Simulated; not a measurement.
# Levels of theory for the phonons of Na2WO4 (Fd-3m), part 2 of 2

Aim: how much do the phonons of Na2WO4 (Fd-3m) hang on the functional and the potentials, and what does each cost?

DFT PBEsol, scalar-relativistic, plane waves, PAW; PAW set soft_1 (the session's first sound run).

So far, highest optical mode at the zone centre (no LO-TO term) (cm⁻¹): step 4 (phonons at this level, cutoff 420 eV, level PBEsol, PAW …) 925; step 6 (LDA, PAW; PAW set soft_1, cell volume -5.8 %) 943.

### Step 7. Relaxation at the next level, cutoff 500 eV, level r2SCAN, PAW; PAW set soft 1

The meta-GGA r2SCAN uses the kinetic energy density and often gives cells nearer experiment than a GGA. The cell is relaxed at this level first, starting from the base cell; the level goes from PBEsol, PAW; PAW set soft_1 to r2SCAN, PAW; PAW set soft_1, with a cutoff of 500 eV.

This step: DFT r2SCAN, scalar-relativistic, plane waves, PAW; PAW set soft_1.

input.yaml reads:

```yaml
crystal:
  lattice:
    - [0.0, 4.5546194265, 4.5546194265]
    - [4.5546194265, 0.0, 4.5546194265]
    - [4.5546194265, 4.5546194265, 0.0]
  atoms:
    - { symbol: Na, position: [0.625, 0.625, 0.625] }
    - { symbol: Na, position: [0.125, 0.625, 0.625] }
    - { symbol: Na, position: [0.625, 0.625, 0.125] }
    - { symbol: Na, position: [0.625, 0.125, 0.625] }
    - { symbol: W, position: [0.0, 0.0, 0.0] }
    - { symbol: W, position: [0.25, 0.25, 0.25] }
    - { symbol: O, position: [0.8867284358, 0.8867284358, 0.8867284358] }
    - { symbol: O, position: [0.9101853073, 0.3632715642, 0.3632715642] }
    - { symbol: O, position: [0.8867284358, 0.8867284358, 0.3398146927] }
    - { symbol: O, position: [0.3632715642, 0.9101853073, 0.3632715642] }
    - { symbol: O, position: [0.3398146927, 0.8867284358, 0.8867284358] }
    - { symbol: O, position: [0.3632715642, 0.3632715642, 0.3632715642] }
    - { symbol: O, position: [0.8867284358, 0.3398146927, 0.8867284358] }
    - { symbol: O, position: [0.3632715642, 0.3632715642, 0.9101853073] }
kpoints:
  mp_grid: { grid: [4, 4, 4] }
hamiltonian:
  xc: r2scan
  pseudopotentials: { kind: paw, paw: { folder: soft_1 } }
scf:
  occupations: { method: fixed }
output:
  forces: true
  stress: true
  eigenvalues: true
relax:
  adjacent_minimum: "off"
  f_tol: 0.001
  max_steps: 60
  cell: { stress_tol: 0.01 }
```

Command:

```bash
$ dft run input.yaml --threads 16 --pin off --max-ram 61440MiB --backend cuda --events-out ev --progress --plain --runs-dir out
```

Wall time 2.8 s (1 × NVIDIA GB200 with 16 threads of Arm Neoverse V2, shared host); peak memory 1.2 GiB; 9.1 s of CPU time.

The steps of the relaxation:

```
step  energy less that of the first step (eV)  largest force component (eV/Å)  pressure (GPa)  volume (Å³)
   1                                   0.0000                          0.0795           -0.89       188.97
   2                                  -0.0034                          0.0117           -0.07       188.10
   3                                  -0.0038                          0.0021            0.00       187.70
   4                                  -0.0038                          0.0000            0.00       187.65
   5                                  -0.0032                          0.0001            0.00       187.65
```

The log counts 1 steps on a newly chosen plane-wave basis, not all of them marked here; energy and pressure can jump at such steps.

Forces are held to the 48 operations that the run works with; a distortion that breaks them can't arise in this run.

```
conventional cell, symmetrised  before  after  change
                         a (Å)   9.109  9.088  -0.2 %
                         b (Å)   9.109  9.088  -0.2 %
                         c (Å)   9.109  9.088  -0.2 %
              volume (Å³/atom)   13.50  13.40  -0.7 %
```

This step gave:

```
pressure           : 0.002047 GPa
gap on the k-mesh  : 5.731 eV
volume per atom    : 13.40 Å³
direct gap on mesh : 5.761 eV
```

The volume is 13.40 Å³/atom, -0.7 % against the base level.

### Step 8. Phonons at this level, cutoff 500 eV, level r2SCAN, PAW; PAW set soft 1

input.yaml reads:

```yaml
crystal:
  lattice:
    - [0.0, 4.5440184451, 4.5440184451]
    - [4.5440184451, 0.0, 4.5440184451]
    - [4.5440184451, 4.5440184451, 0.0]
  atoms:
    - { symbol: Na, position: [0.625, 0.625, 0.625] }
    - { symbol: Na, position: [0.125, 0.625, 0.625] }
    - { symbol: Na, position: [0.625, 0.625, 0.125] }
    - { symbol: Na, position: [0.625, 0.125, 0.625] }
    - { symbol: W, position: [0.0, 0.0, 0.0] }
    - { symbol: W, position: [0.25, 0.25, 0.25] }
    - { symbol: O, position: [0.886673286, 0.886673286, 0.886673286] }
    - { symbol: O, position: [0.910019858, 0.363326714, 0.363326714] }
    - { symbol: O, position: [0.886673286, 0.886673286, 0.339980142] }
    - { symbol: O, position: [0.363326714, 0.910019858, 0.363326714] }
    - { symbol: O, position: [0.339980142, 0.886673286, 0.886673286] }
    - { symbol: O, position: [0.363326714, 0.363326714, 0.363326714] }
    - { symbol: O, position: [0.886673286, 0.339980142, 0.886673286] }
    - { symbol: O, position: [0.363326714, 0.363326714, 0.910019858] }
kpoints:
  mp_grid: { grid: [4, 4, 4] }
hamiltonian:
  xc: r2scan
  pseudopotentials: { kind: paw, paw: { folder: soft_1 } }
scf:
  occupations: { method: fixed }
output:
  eigenvalues: true
phonons:
  method: dfpt
  dielectric: true
  rigid_motions: translations
```

It took 17 s on 1 × NVIDIA GB200 with 16 threads; peak memory 31 GiB; 2.7 min of CPU time.

The highest optical mode at the zone centre (no LO-TO term) is 941.4 cm⁻¹, +16.4 cm⁻¹ against the base run, at a volume -0.7 % from the base. Acoustic zeros apart, the lowest mode solved is real, 95.5 cm⁻¹.

### Step 9. Comparing the runs

Times are for 1 × NVIDIA GB200 with 16 threads of Arm Neoverse V2, shared host. The series side by side:

```
no.                        level  highest optical mode at the zone centre (no LO-TO term) (cm⁻¹)  volume per atom (Å³)  lowest optical zone-centre mode (cm⁻¹)  time  memory (GiB)
  1  PBEsol, PAW; PAW set soft_1                                                           925.0                 13.50                                    88.8  15 s           2.7
  2     LDA, PAW; PAW set soft_1                                                           943.0                 12.72                                   96.45  14 s           2.6
  3  r2SCAN, PAW; PAW set soft_1                                                           941.4                 13.40                                   95.47  17 s            31
```

### Step 10. The ladder

All rungs together, with their cost.

Cost is the CPU time of the rung's last relaxation and its phonon run, which differ in method or in what they compute, so the costs are not like for like, without the time of the graphics card. Ladder, by row:

```csv
level,volume (Å³/atom),gap on mesh (eV),highest optical mode at Γ (cm⁻¹),"lowest solved mode, acoustic zeros apart (cm⁻¹)",highest frequency (cm⁻¹),zero-point energy (eV/cell),mean ε∞,core-minutes
"PBEsol, PAW; PAW set soft_1",13.5,4.977,925,88.8,–,–,2.864,1.8
"LDA, PAW; PAW set soft_1",12.72,5.108,943,96.5,–,–,2.949,1.7
"r2SCAN, PAW; PAW set soft_1",13.4,5.731,941.4,95.5,–,–,2.731,2.8
```

### Step 11. What came out

```json
{
  "highest optical mode at the zone centre (no LO-TO term), PBEsol, PAW; PAW set soft_1": "925 cm⁻¹",
  "highest optical mode at the zone centre (no LO-TO term), LDA, PAW; PAW set soft_1": "943 cm⁻¹",
  "highest optical mode at the zone centre (no LO-TO term), r2SCAN, PAW; PAW set soft_1": "941 cm⁻¹"
}
```

Across the rungs the highest optical mode at the zone centre (no LO-TO term) spans 925 cm⁻¹ (PBEsol, PAW; PAW set soft_1) to 943 cm⁻¹ (LDA, PAW; PAW set soft_1), a spread of 1.9 % of the base value, while the cell spans 12.72 (LDA, PAW; PAW set soft_1) to 13.50 Å³/atom (PBEsol, PAW; PAW set soft_1). The lowest optical mode at Γ spans 89 cm⁻¹ (PBEsol, PAW; PAW set soft_1) to 96 cm⁻¹ (LDA, PAW; PAW set soft_1). Spin-orbit coupling is left out, which can matter for the heavy elements here. The PAW files were made for PBE and serve the other functionals too. These are harmonic frequencies at zero temperature: anharmonic shifts, linewidths and thermal expansion are left out.

[Logs are printed without paths, hosts, clocks, repeated set-up lines and the standing remarks that a program may print on its own settings, such as how far it seeks lower states.]

[Hosts, paths, dates, database ids (printed as entryN), source tags and the programs' standing remarks are cut or masked in the printed files.]
